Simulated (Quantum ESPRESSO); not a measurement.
# CsBr (Pm-3m): a worked LO-TO splitting

Aim: work out the LO frequency and the static dielectric constant of CsBr (Pm-3m) from one linear-response run, then check them.

Calculated with Quantum ESPRESSO 7.5; DFT LDA, scalar-relativistic, plane waves, PseudoDojo norm-conserving pseudopotentials.

The database entry behind the starting cell differs from later determinations by our own check (0.1 to 0.3 % short, probably kX units), so it need not match the best structure at ambient conditions.

### 1. Set-up

Symmetry: Pm-3m, No. 221, cubic system. The conventional cell has a = 4.138 Å, b = 4.138 Å, c = 4.138 Å, α = 90.00°, β = 90.00°, γ = 90.00°. Nearest to Cs lie 8 Br at 3.58 Å. Br has 8 Cs at 3.58 Å nearest. Farther neighbours and most contacts between anions are not listed.

This is the cell after its relaxation at this level of theory, not the database cell from which that began.

### 2. What the response run gave

A linear-response run on the relaxed cell, with the response to an electric field; only its zone-centre results are used. Cutoff 48 Ry, k mesh 6×6×6.

The log of the run:

```text
[banners, grids, parts of the stress and lines that vanish by symmetry left out]
Program PHONON v.7.5
     Reading xml data from directory:

[...]
Exchange-correlation= PW
                           (   1   4   0   0   0   0   0)
[...]
kinetic-energy cut-off    =      48.0000  Ry
     charge density cut-off    =     192.0000  Ry
     convergence threshold     =      1.0E-18
[...]
Exchange-correlation= PW
                           (   1   4   0   0   0   0   0)
[...]
q = (   0.0000000   0.0000000   0.0000000 )
     49 Sym.Ops. (with q -> -q+G )
     G cutoff =  297.3317  (  21559 G-vectors)     FFT grid: ( 36, 36, 36)
     number of k points=    20
[...]
Mode symmetry, O_h (m-3m)  point group:
[...]
Dielectric constant
[...]
End of electric fields calculation
          Dielectric constant in cartesian axis
          (       3.392103401       0.000000000       0.000000000 )
          (       0.000000000       3.392103401       0.000000000 )
          (       0.000000000       0.000000000       3.392103401 )
          Effective charges (d Force / dE) in cartesian axis without acoustic sum rule applied (asr)
           atom    1  Cs    Mean Z*:        1.33025
      Ex  (        1.33025        0.00000        0.00000 )
      Ey  (        0.00000        1.33025        0.00000 )
      Ez  (        0.00000        0.00000        1.33025 )
           atom    2  Br    Mean Z*:       -1.33474
      Ex  (       -1.33474        0.00000        0.00000 )
      Ey  (        0.00000       -1.33474        0.00000 )
      Ez  (        0.00000        0.00000       -1.33474 )
          Effective charges Sum: Mean:       -0.00449
[...]
Effective charges (d Force / dE) in cartesian axis with asr applied:
           atom    1  Cs    Mean Z*:        1.33250
[...]
atom    2  Br    Mean Z*:       -1.33250
[...]
Representation #   1 modes #   1   2   3
[...]
End of self-consistent calculation
     Convergence has been achieved
     Representation #   2 modes #   4   5   6
[...]
End of self-consistent calculation
     Convergence has been achieved
[...]
Dielectric constant in cartesian axis
          (       3.392103401       0.000000000       0.000000000 )
          (       0.000000000       3.392103401       0.000000000 )
          (       0.000000000       0.000000000       3.392103401 )
          Effective charges (d Force / dE) in cartesian axis without acoustic sum rule applied (asr)
           atom    1  Cs    Mean Z*:        1.33025
      Ex  (        1.33025        0.00000        0.00000 )
      Ey  (        0.00000        1.33025        0.00000 )
      Ez  (        0.00000        0.00000        1.33025 )
           atom    2  Br    Mean Z*:       -1.33474
      Ex  (       -1.33474        0.00000        0.00000 )
      Ey  (        0.00000       -1.33474        0.00000 )
      Ez  (        0.00000        0.00000       -1.33474 )
          Effective charges Sum: Mean:       -0.00449
[...]
Effective charges (d Force / dE) in cartesian axis with asr applied:
           atom    1  Cs    Mean Z*:        1.33250
[...]
atom    2  Br    Mean Z*:       -1.33250
[...]
q = (    0.000000000   0.000000000   0.000000000 )
[...]
freq (    1) =       0.013848 [THz] =       0.461910 [cm-1]
     freq (    2) =       0.013848 [THz] =       0.461910 [cm-1]
     freq (    3) =       0.013848 [THz] =       0.461910 [cm-1]
     freq (    4) =       2.449654 [THz] =      81.711669 [cm-1]
     freq (    5) =       2.449654 [THz] =      81.711669 [cm-1]
     freq (    6) =       2.449654 [THz] =      81.711669 [cm-1]
[...]
Mode symmetry, O_h (m-3m)  point group:
     freq (   1-   3) =          0.5  [cm-1]   --> T_1u G_15  G_4- I
     freq (   4-   6) =         81.7  [cm-1]   --> T_1u G_15  G_4- I

   JOB DONE.
```

```tsv
quantity	value
cell volume Ω (Å³)	70.836
mass of Cs (u)	132.905
mass of Br (u)	79.904
Born charge of Cs, raw (e)	1.330
Born charge of Br, raw (e)	-1.335
ε∞	3.392
ω(TO) after the sum rule (cm⁻¹)	81.7
```

### 3. The calculation

The charges must sum to zero over the cell; taking off their mean, -0.002 e, leaves Z* = 1.332 e on Cs. In the polar mode Cs moves against Br, so the reduced mass is μ = 132.91 × 79.90 / 212.81 = 49.902 u.

A longitudinal wave builds up a field that adds to the restoring force: ω(LO)² = ω(TO)² + 4π Z*² / (μ Ω ε∞), in Hartree atomic units. With μ = 90966 electron masses and Ω = 478.02 bohr³ the second term is 1.5126e-07 Ha², or 7286 cm⁻² (1 Ha = 219474.6 cm⁻¹).

So ω(LO) = √(6677 + 7286) = 118.2 cm⁻¹, and by the Lyddane-Sachs-Teller relation ε₀ = ε∞ (ω(LO)/ω(TO))² = 7.09.

### 4. Check against the program

The analysis program adds the same non-analytic term to the full matrix, here for q along (1 0 0).

The log of the run:

```text
[banner, memory and clock lines left out]
Program DYNMAT v.7.5

     Reading Dynamical Matrix from file g.dyn
     ...Force constants read
     ...epsilon and Z* read

     Polarizability (A^3 units)
     multiply by 0.556369 for Clausius-Mossotti correction
        13.484134    0.000000    0.000000
         0.000000   13.484134    0.000000
         0.000000    0.000000   13.484134

     IR activities are in (D/A)^2/amu units

# mode   [cm-1]    [THz]      IR
    1     -0.00   -0.0000    0.0000
    2     -0.00   -0.0000    0.0000
    3     -0.00   -0.0000    0.0000
    4     81.71    2.4496    0.8209
    5     81.71    2.4496    0.8209
    6    118.17    3.5425    0.8209
```

ε₀ comes from the program's run without a direction of q.

```tsv
quantity	by hand	program
ω(LO) (cm⁻¹)	118.2	118.2
ε₀	7.09	7.09
```

### 5. What came out

| Property | Result |
| --- | --- |
| TO mode | 81.71 cm⁻¹ |
| LO mode | 118.2 cm⁻¹ |
| static dielectric constant | 7.094 |

What this shows: The LO mode of CsBr (Pm-3m) lies at 118 cm⁻¹, 36 cm⁻¹ above the TO mode; the formula meets the program within 0.1 cm⁻¹, as it must for a cubic crystal with one polar mode. ω(LO)² − ω(TO)² goes with Z*²/ε∞: an error of 5 % in ε∞ would move the LO mode by 1.5 cm⁻¹, and semilocal functionals tend to overestimate ε∞. These are harmonic values at zero temperature, at the volume of this functional, for the structure held cubic; stability elsewhere in the zone is no part of this calculation.

Measured cost of this study's runs, whether or not they are used above (LDA, CsBr, 2 atoms, k-mesh 6×6×6, cutoff 48 Ry), on shared hosts:

| program | run | hardware | runs | wall time |
| --- | --- | --- | --- | --- |
| Quantum ESPRESSO's pw.x | SCF | 4 MPI ranks of Intel Xeon at 2.70GHz | 1 | 7.1 s |
| Quantum ESPRESSO's ph.x | phonons by linear response | 4 MPI ranks of Intel Xeon at 2.70GHz | 1 | 73 s |
| Quantum ESPRESSO's dynmat.x | zone-centre modes, IR and Raman | 1 thread of Intel Xeon at 2.70GHz | 2 | 0.74 s each |

Each time is that of one step. Some steps read the files of earlier runs, which need not all be listed here.

[Host names and launcher messages were left out of these logs when they were recorded.]

[Logs are printed without paths, hosts, clocks, repeated set-up lines and the standing remarks that a program may print on its own settings, such as how far it seeks lower states.]

[Hosts, paths, dates, database ids (printed as entryN), source tags and the programs' standing remarks are cut or masked in the printed files.]
